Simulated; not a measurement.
# Ce (Fm-3m): thermal expansion from first principles

Wanted: α(T), C_P(T) and B(T) of Ce in the quasi-harmonic approximation.

Main program and level: unnamed code; DFT PBE, scalar-relativistic, plane waves, PAW.

## (1) Set-up

It takes space group Fm-3m (No. 225, cubic). Conventional cell: a = 5.161 Å, b = 5.161 Å, c = 5.161 Å, α = 90.00°, β = 90.00°, γ = 90.00°. Ce has 12 Ce at 3.65 Å nearest.

Structure file:

```cif
data_structure
_symmetry_space_group_name_H-M 'P 1'
_symmetry_Int_Tables_number 1
_cell_length_a 3.6495
_cell_length_b 3.6495
_cell_length_c 3.6495
_cell_angle_alpha 60.000
_cell_angle_beta 60.000
_cell_angle_gamma 60.000
_cell_volume 34.37
loop_
_atom_site_label
_atom_site_type_symbol
_atom_site_fract_x
_atom_site_fract_y
_atom_site_fract_z
_atom_site_occupancy
Ce1 Ce 0.00000 0.00000 0.00000 1
```

## (2) Probe on a coarse mesh

A cheap single point shows whether the cell is a metal or an insulator and how far it is from rest; that sets the k-mesh and the occupations of what follows.

The input, input.yaml:

```yaml
crystal:
  lattice:
    - [0.0, 2.5806, 2.5806]
    - [2.5806, 0.0, 2.5806]
    - [2.5806, 2.5806, 0.0]
  atoms:
    - { symbol: Ce, position: [0.0, 0.0, 0.0] }
kpoints:
  mp_grid: { grid: [6, 6, 6] }
hamiltonian:
  xc: pbe
scf:
  occupations: { method: gaussian, width: 0.1 }
output:
  forces: true
  stress: true
  eigenvalues: true
```

Started as:

```sh
> dft run input.yaml --threads 4 --pin off --max-ram 8192MiB --backend cpu --events-out ev --progress --plain --runs-dir out
```

Numbers of over 12 decimals in the logs are rounded to 6 here.

The program printed:

```text
band count auto-derived: 16 (N_el = 12.0; filled up to band 6; 10 by the electrons, moments and atoms)
Engine: dft, x86_64-unknown-linux-gnu
Pseudopotentials: kind: paw
Pseudopotential: Ce, paw, valence charge 12, recommended cutoff 420 eV (normal), Ce.paw
Functional definition: PBE
  parameter kappa = 0.804
  parameter beta = 0.066725
  exchange = pbe_x(kappa = kappa, mu = beta*pi^2/3)
  correlation = pbe_c(beta = beta)
Crystal: 1 atoms, lattice volume = 34.371 Å³
Basis set: ecut = 420 eV, 645 PW (Γ), exchange–correlation on 50×50×50 points (8 copies of the dense FFT grid, shifted against one another)
Bands: 16, of which v1, the nominal top of the filled ones, is band 6 counted from 1 (5 counted from 0)
Symmetry: 48 space group operations
Space group: Fm-3m (ITA 225), of the structure as read, at distance tolerance 3.3e-5 Å
k-points: 16 of 216
Non-local potential: Ce, projectors of the file, l = 0: 3, l = 1: 2, l = 2: 2, l = 3: 3
PAW form: soft (Blöchl's): semilocal exchange-correlation on the pseudo side does not see the compensation charge
PAW one-centre angular grid: Ce, 590 points (default); XC on 64 Gauss nodes
Initial density: superposition of atomic densities (neutral atoms: chi_scale 0, normalization atom), corrected by the library's trained network
Initial wavefunctions: pseudopotential atomic-orbital guess
Functional: x = pbe(κ = 0.804, μ = 0.219515), c = pbe(β = 0.066725)
SCF iter   1: F=—  HF=-6575.440494 eV  |F-HF|=—  |Δ(HF+E_count)|=         —  Δρ=9.64e-3  dr2=2.03e-2  ethr=1.77e-3  ⟨swp⟩=5.2  Hψ=1346  notcnv=0
preconditioner: auto → none  [metal: Δε(μ)=0.040 eV  Ē_g=12.111 eV  σ=0.100 eV  W_gap=0.22  n_scr=8 (ndim 8)  ℏωp=20.0 eV  f_vac=0.004  D(μ)=3.12/eV (n_scr^D=50)  sad-step TF]
SCF iter   2: F=—  HF=-6575.445788 eV  |F-HF|=—  |Δ(HF+E_count)|=   5.29e-3  Δρ=5.06e-3  dr2=5.27e-3  ethr=1.69e-4  ⟨swp⟩=1.0  Hψ=384  notcnv=0
SCF iter   3: F=—  HF=-6575.448443 eV  |F-HF|=—  |Δ(HF+E_count)|=   2.65e-3  Δρ=2.74e-4  dr2=1.52e-5  ethr=4.39e-5  ⟨swp⟩=2.1  Hψ=306  notcnv=0
SCF iter   4: F=—  HF=-6575.448438 eV  |F-HF|=—  |Δ(HF+E_count)|=   4.73e-6  Δρ=5.26e-5  dr2=3.11e-7  ethr=1.26e-7  ⟨swp⟩=2.2  Hψ=308  notcnv=0
iter 5 did not close the SCF: its close was put off for the readings that it lacked (scf_convergence_deferred on its scf_iter line)
SCF iter   5: F=-6575.448439 eV  HF=-6575.448439 eV  |F-HF|=4.09e-11  |Δ(HF+E_count)|=   4.66e-7  Δρ=2.73e-6  dr2=1.13e-9  ethr=2.59e-9  ⟨swp⟩=2.4  Hψ=335  notcnv=0
SCF iter   6: F=-6575.448439 eV  HF=-6575.448439 eV  |F-HF|=5.46e-12  |Δ(HF+E_count)|=  4.17e-10  Δρ=3.35e-7  dr2=1.64e-11  ethr=9.38e-12  ⟨swp⟩=5.8  Hψ=976  notcnv=0
SCF 1 converged in 6 iterations: F = -6575.448439 eV  dr2 = 1.64e-11
  greatest PAW one-centre occupation: 0.980 electrons in one spin orbital (limit 2), on the Ce atom at site 0 (counted from 0), in its partial waves of l = 0
SCF converged after 6 iterations
Free energy (F): -6575.448439 eV
Harris-Foulkes:  -6575.448439 eV  (|F-HF|=5.46e-12)
Internal energy: -6575.431629 eV  (E = F + TS)
E sigma→0 (E₀):  -6575.440034 eV
Entropy (-TS):   -0.016810 eV (-16.810 meV/atom)
Fermi energy:    12.157778 eV
--- Per-component energies (eV) ---
  E_band       = -29.747887
  E_kinetic    = 368.278459
  E_local      = -416.428489  (includes V_loc(G=0)·N_el)
  E_nonlocal   = -40.521310
  E_hartree    = 134.739255
  E_xc         = -221.712692
  E_vxc        = -245.830867  (∫ρ·V_xc dr)
  E_paw        = -5478.786316  (= ΣΔE_a)
  E_vpaw       = 35.275861  (= ΣTr[D̂ρ^β])
  E_aug_tail   = 0.000000  (compensation charges beyond the density's cutoff)
  E_ewald      = -921.000536
  E_smearing   = -0.016810  (= −TS)
  E_closure    = 0.000000  (closes the sum)
  Σ components = -6575.448439   (vs F -6575.448439, Δ=0.00e0)
--- Forces (eV/Å), atoms counted from 1 ---
  atom   1  Ce    -0.00000000     0.00000000    -0.00000000
  max |Σ_I F_I| component: 1.49e-32 eV/Å
--- Stress (GPa, compression-positive) ---
       -6.418396       0.000000       0.000000
       -0.000000      -6.418396       0.000000
        0.000000      -0.000000      -6.418396
  P = ⅓ Tr σ = -6.4184 GPa (-64.184 kbar)
--- Band table (eV; the first three rows and the last of 16) ---
  k-point 0: bands = [... 2 lower, -4.5218, -4.5218, 8.9307, 12.1108, 12.4411, 12.4411, 12.4411, 12.9211, ... 6 higher]
  k-point 1: bands = [... 2 lower, -4.5684, -4.5684, 9.7072, 12.0113, 12.3846, 12.4779, 12.4779, 12.7311, ... 6 higher]
  k-point 2: bands = [... 2 lower, -4.6593, -4.6593, 10.5207, 12.2322, 12.4130, 12.5260, 12.5260, 12.6607, ... 6 higher]
  k-point 15: bands = [... 2 lower, -5.2485, -5.0528, 10.9872, 11.6588, 12.4555, 12.4672, 12.5853, 12.6145, ... 6 higher]
```

The job ended after 1.4 s (4 threads of Intel Xeon Platinum 8559C (Emerald Rapids), shared host; peak memory 0.34 GiB; 1.7 s of CPU time).

This run has no spin polarisation, although Ce can carry a moment.

This step gave:

* pressure: -6.418 GPa
* volume per atom: 34.37 Å³
* gap on the k-mesh: 0 eV

The start is under -6.4 GPa at this level and looks like a metal on this mesh.

## (3) Finding the static equilibrium

Phonons are second derivatives about a minimum, so cell and atoms are relaxed first, inside the symmetry of the start.

input.yaml, the sections that differ from step 2:

```yaml
kpoints:
  mp_grid: { grid: [14, 14, 14] }
relax:
  adjacent_minimum: "off"
  f_tol: 0.005
  max_steps: 80
  cell: { stress_tol: 0.05 }
# crystal, hamiltonian, scf, output: as in step 2
```

The program printed:

```text
[...]
Crystal: 1 atoms, lattice volume = 34.371 Å³
Basis set: ecut = 420 eV, 645 PW (Γ), exchange–correlation on 50×50×50 points (8 copies of the dense FFT grid, shifted against one another)
Bands: 16, of which v1, the nominal top of the filled ones, is band 6 counted from 1 (5 counted from 0)
Symmetry: 48 space group operations
[...]
k-points: 104 of 2744
[...]
SCF iter   1: F=—  HF=-6575.406970 eV  |F-HF|=—  |Δ(HF+E_count)|=         —  Δρ=9.27e-3  dr2=1.73e-2  ethr=1.77e-3  ⟨swp⟩=5.5  Hψ=8907  notcnv=0
[...]
SCF iter   6: F=-6575.416035 eV  HF=-6575.416035 eV  |F-HF|=8.05e-10  |Δ(HF+E_count)|=  1.98e-10  Δρ=1.70e-6  dr2=9.22e-10  ethr=6.45e-11  ⟨swp⟩=6.6  Hψ=6209  notcnv=0
SCF 1 converged in 6 iterations: F = -6575.416035 eV  dr2 = 9.22e-10
[...]
relax step   1: F+E_penalty+E_count = -6575.41603521 eV  Δ(F+E_penalty+E_count) = +0.000e0 eV  max|allowed force component| = 0.000e0 eV/Å  Δτ_max = 0.0000 Å  P = -6.072 GPa  Ω = 34.371 Å³  (6 SCF iters, dr2 threshold 1.00e-7 eV, accepted)
Crystal: 1 atoms, lattice volume = 29.647 Å³
Basis set: ecut = 420 eV, 561 PW (Γ), exchange–correlation on 50×50×50 points (8 copies of the dense FFT grid, shifted against one another)
[...]
SCF iter   1: F=—  HF=-6575.627389 eV  |F-HF|=—  |Δ(HF+E_count)|=         —  Δρ=4.17e-2  dr2=5.18e-1  ethr=3.10e-3  ⟨swp⟩=4.4  Hψ=8561  notcnv=0
[...]
SCF iter   7: F=-6575.560416 eV  HF=-6575.560416 eV  |F-HF|=1.87e-8  |Δ(HF+E_count)|=   3.23e-7  Δρ=8.43e-6  dr2=2.06e-8  ethr=8.33e-10  ⟨swp⟩=8.2  Hψ=8453  notcnv=0
SCF 2 converged in 7 iterations: F = -6575.560416 eV  dr2 = 2.06e-8
relax step   2: F+E_penalty+E_count = -6575.56041552 eV  Δ(F+E_penalty+E_count) = -1.444e-1 eV  max|allowed force component| = 0.000e0 eV/Å  Δτ_max = 0.0000 Å  P = -3.372 GPa  Ω = 29.647 Å³  energy of the carried Pulay correction = +1.644e-4 eV  (7 SCF iters, dr2 threshold 1.00e-7 eV, accepted)
Crystal: 1 atoms, lattice volume = 25.324 Å³
Basis set: ecut = 420 eV, 531 PW (Γ), exchange–correlation on 50×50×50 points (8 copies of the dense FFT grid, shifted against one another)
SCF iter   1: F=—  HF=-6575.653166 eV  |F-HF|=—  |Δ(HF+E_count)|=         —  Δρ=3.94e-2  dr2=4.02e-1  ethr=3.10e-3  ⟨swp⟩=4.5  Hψ=8649  notcnv=0
[...]
SCF iter   7: F=-6575.590802 eV  HF=-6575.590802 eV  |F-HF|=1.36e-10  |Δ(HF+E_count)|=   6.29e-9  Δρ=1.74e-6  dr2=1.07e-10  ethr=8.33e-10  ⟨swp⟩=8.9  Hψ=7955  notcnv=0
SCF 3 converged in 7 iterations: F = -6575.590802 eV  dr2 = 1.07e-10
relax step   3: F+E_penalty+E_count = -6575.59080156 eV  Δ(F+E_penalty+E_count) = -3.039e-2 eV  max|allowed force component| = 0.000e0 eV/Å  Δτ_max = 0.0000 Å  P = +1.812 GPa  Ω = 25.324 Å³  energy of the carried Pulay correction = +3.378e-4 eV  (7 SCF iters, dr2 threshold 1.00e-7 eV, accepted)
[...]
relax step   4: F+E_penalty+E_count = -6575.59677395 eV  Δ(F+E_penalty+E_count) = -5.972e-3 eV  max|allowed force component| = 0.000e0 eV/Å  Δτ_max = 0.0000 Å  P = -0.290 GPa  Ω = 26.684 Å³  energy of the carried Pulay correction = +2.806e-4 eV  (6 SCF iters, dr2 threshold 1.00e-7 eV, accepted)
[...]
relax step   5: F+E_penalty+E_count = -6575.59697465 eV  Δ(F+E_penalty+E_count) = -2.007e-4 eV  max|allowed force component| = 0.000e0 eV/Å  Δτ_max = 0.0000 Å  P = -0.022 GPa  Ω = 26.487 Å³  energy of the carried Pulay correction = +2.887e-4 eV  (6 SCF iters, dr2 threshold 1.00e-7 eV, accepted)
Basis set: ecut = 420 eV, 531 PW (Γ), exchange–correlation on 48×48×48 points (8 copies of the dense FFT grid, shifted against one another)
[...]
SCF iter   6: F=-6575.596762 eV  HF=-6575.596762 eV  |F-HF|=2.73e-12  |Δ(HF+E_count)|=  2.73e-12  Δρ=3.57e-8  dr2=2.90e-13  ethr=1.00e-12  ⟨swp⟩=4.4  Hψ=5700  notcnv=0
SCF 6 converged in 6 iterations: F = -6575.596762 eV  dr2 = 2.90e-13
relax step   6: F+E_penalty+E_count = -6575.59676169 eV  Δ(F+E_penalty+E_count) = +2.130e-4 eV  max|allowed force component| = 0.000e0 eV/Å  Δτ_max = 0.0000 Å  P = -0.025 GPa  Ω = 26.487 Å³  stress off target by 2.52e-2 GPa  SCF on the basis re-selected at this cell (its energy is not comparable with the rows above)  (6 SCF iters)
basis re-selected at this cell: Δ(F+E_penalty+E_count) = +2.130e-4 eV, ΔP = -0.003 GPa vs the last step (what re-selecting the basis moved, of the pressure what is left beyond the Pulay correction that the steps carried, after the strain that the cell walked since its last selection, with what the two solves' SCF thresholds leave and, on support functions, any second-order correction that the steps lacked; it is no measure of the basis error at this ecutwfc). The dense FFT grid was sized anew with the basis: this SCF ran on 24×24×24 points, the steps before it on 25×25×25, so part of this shift can come from that change (see relax.cell in the input reference). [rest of the remark cut]
SCF converged after 6 iterations
Free energy (F): -6575.596762 eV
[...]
Internal energy: -6575.583046 eV  (E = F + TS)
E sigma→0 (E₀):  -6575.589904 eV
Entropy (-TS):   -0.013715 eV (-13.715 meV/atom)
Fermi energy:    16.367267 eV
[...]
--- Stress (GPa, compression-positive) ---
       -0.025213      -0.000000      -0.000000
       -0.000000      -0.025213       0.000000
       -0.000000       0.000000      -0.025213
  P = ⅓ Tr σ = -0.0252 GPa (-0.252 kbar)
--- Band table (eV; the first three rows and the last of 104) ---
  k-point 0: bands = [... 2 lower, 0.4334, 0.4334, 13.4895, 16.1609, 16.7527, 16.7527, 16.7527, 17.5115, ... 6 higher]
  k-point 1: bands = [... 2 lower, 0.4146, 0.4146, 13.7201, 16.0977, 16.7324, 16.7611, 16.7611, 17.3760, ... 6 higher]
  k-point 2: bands = [... 2 lower, 0.3624, 0.3624, 14.2776, 15.9993, 16.6742, 16.7869, 16.7869, 17.1924, ... 6 higher]
  k-point 103: bands = [... 2 lower, -1.2940, -0.6898, 15.0501, 16.0699, 16.6321, 16.6404, 17.0442, 17.0616, ... 6 higher]
--- Relaxed structure (5 steps of the walk, 5 accepted, 1 SCFs on fresh bases) ---
  F+E_penalty+E_count = -6575.59676169 eV   max|allowed force component| = 0.000e0 eV/Å   (the final SCF, on the basis selected at the relaxed cell)
  cell:  # Å, volume = 26.4874 Å³
    - [0, 2.365935, 2.365935]
    - [2.365935, 0, 2.365935]
    - [2.365935, 2.365935, 0]
  atoms:
    - { symbol: Ce, position: [0.0, 0.0, 0.0] }
```

Wall time 3.3 s (4 threads); peak memory 0.44 GiB; 11 s of CPU time.

Step by step:

| step | energy less that of the first step (eV) | largest force component (eV/Å) | pressure (GPa) | volume (Å³) |
| --- | --- | --- | --- | --- |
| 1 | 0.0000 | 0.0000 | -6.07 | 34.37 |
| 2 | -0.1444 | 0.0000 | -3.37 | 29.65 |
| 3 | -0.1748 | 0.0000 | 1.81 | 25.32 |
| 4 | -0.1807 | 0.0000 | -0.29 | 26.68 |
| 5 | -0.1809 | 0.0000 | -0.02 | 26.49 |
| 6* | -0.1807 | 0.0000 | -0.03 | 26.49 |

Relaxation steps marked * repeat the geometry before them on a plane-wave basis chosen anew for their cell, so energy and pressure can jump there.

```csv
"conventional cell, symmetrised",before,after,change
a (Å),5.161,4.732,-8.3 %
b (Å),5.161,4.732,-8.3 %
c (Å),5.161,4.732,-8.3 %
volume (Å³/atom),34.37,26.49,-22.9 %
```

Final coordinates:

```xyz
1
Lattice="0.0000 2.3659 2.3659 2.3659 0.0000 2.3659 2.3659 2.3659 0.0000" Properties=species:S:1:pos:R:3 pbc="T T T"
Ce    0.0000    0.0000    0.0000
```

Numbers from this step:

* pressure: -0.02521 GPa
* volume per atom: 26.49 Å³

The relaxation ends with a pressure of -0.03 GPa.

## (4) A second relaxation

The relaxation is run once more from where the first one ended, as the script does after a large change of volume or of the gap, with mesh and occupations reviewed.

input.yaml, the sections that differ from step 3:

```yaml
crystal:
  lattice:
    - [0.0, 2.3659351907, 2.3659351907]
    - [2.3659351907, 0.0, 2.3659351907]
    - [2.3659351907, 2.3659351907, 0.0]
  atoms:
    - { symbol: Ce, position: [0.0, 0.0, 0.0] }
kpoints:
  mp_grid: { grid: [16, 16, 16] }
# hamiltonian, scf, output, relax: as in step 3
```

The program printed:

```text
[...]
Crystal: 1 atoms, lattice volume = 26.487 Å³
Basis set: ecut = 420 eV, 531 PW (Γ), exchange–correlation on 48×48×48 points (8 copies of the dense FFT grid, shifted against one another)
Bands: 16, of which v1, the nominal top of the filled ones, is band 6 counted from 1 (5 counted from 0)
Symmetry: 48 space group operations
[...]
k-points: 145 of 4096
[...]
k-point 144: bands = [... 2 lower, -1.4742, -0.6940, 15.1815, 16.4192, 16.4192, 16.5941, 17.0583, 17.0583, ... 6 higher]
--- Relaxed structure (1 steps of the walk, 1 accepted, 1 SCFs on fresh bases) ---
[...]
cell:  # Å, volume = 26.4874 Å³
    - [0.0, 2.3659351907, 2.3659351907]
    - [2.3659351907, 0.0, 2.3659351907]
    - [2.3659351907, 2.3659351907, 0.0]
  atoms:
    - { symbol: Ce, position: [0.0, 0.0, 0.0] }
[key lines of the parts left out:]
SCF converged after 7 iterations
Free energy (F): -6575.601470 eV
Fermi energy:    16.390071 eV
P = ⅓ Tr σ = -0.0206 GPa (-0.206 kbar)
```

Wall time 1.5 s (4 threads); peak memory 0.45 GiB.

Little changed from the start: no atom moved by 0.005 Å and no cell edge by 0.1 %.

This step gave:

* pressure: -0.02058 GPa

## (5) Tight relaxation

The thresholds are tightened for a last relaxation ahead of the phonons, and where mesh or smearing change with them the cell follows.

input.yaml, the sections that differ from step 4:

```yaml
scf:
  occupations: { method: methfessel_paxton, width: 0.15 }
relax:
  adjacent_minimum: "off"
  f_tol: 0.001
  max_steps: 60
  cell: { stress_tol: 0.01 }
# crystal, kpoints, hamiltonian, output: as in step 4
```

The program printed:

```text
[...]
Crystal: 1 atoms, lattice volume = 26.487 Å³
Basis set: ecut = 420 eV, 531 PW (Γ), exchange–correlation on 48×48×48 points (8 copies of the dense FFT grid, shifted against one another)
Bands: 16, of which v1, the nominal top of the filled ones, is band 6 counted from 1 (5 counted from 0)
Symmetry: 48 space group operations
[...]
k-points: 145 of 4096
[...]
k-point 144: bands = [... 2 lower, -1.4370, -0.6525, 15.2205, 16.4583, 16.4583, 16.6330, 17.0985, 17.0985, ... 6 higher]
--- Relaxed structure (3 steps of the walk, 3 accepted, 1 SCFs on fresh bases) ---
[...]
cell:  # Å, volume = 26.4241 Å³
    - [0, 2.364050, 2.364050]
    - [2.364050, 0, 2.364050]
    - [2.364050, 2.364050, 0]
  atoms:
    - { symbol: Ce, position: [0.0, 0.0, 0.0] }
[key lines of the parts left out:]
SCF converged after 4 iterations
Free energy (F): -6575.594897 eV
Fermi energy:    16.438442 eV
P = ⅓ Tr σ = 0.0000 GPa (0.000 kbar)
```

It took 2.6 s on 4 threads; peak memory 0.42 GiB; 8.8 s of CPU time.

Little changed from the start: no atom moved by 0.005 Å and no cell edge by 0.1 %.

This step gave:

```yaml
pressure: 3.21e-5 GPa
volume_per_atom: 26.42 Å³
```

The residual pressure is 3.2e-5 GPa, small enough for phonons.

(Continued in part 2 of 4.)

[Logs are printed without paths, hosts, clocks, repeated set-up lines and the standing remarks that a program may print on its own settings, such as how far it seeks lower states.]

[Hosts, paths, dates, database ids (printed as entryN), source tags and the programs' standing remarks are cut or masked in the printed files.]

[A step with changed settings may run another functional than the one named; its input shows which.]

[Pressures of single members of a volume series are the stress at the run's cutoff; with an incomplete basis they can lie off −dE/dV of the same runs, and they are not shown converged.]
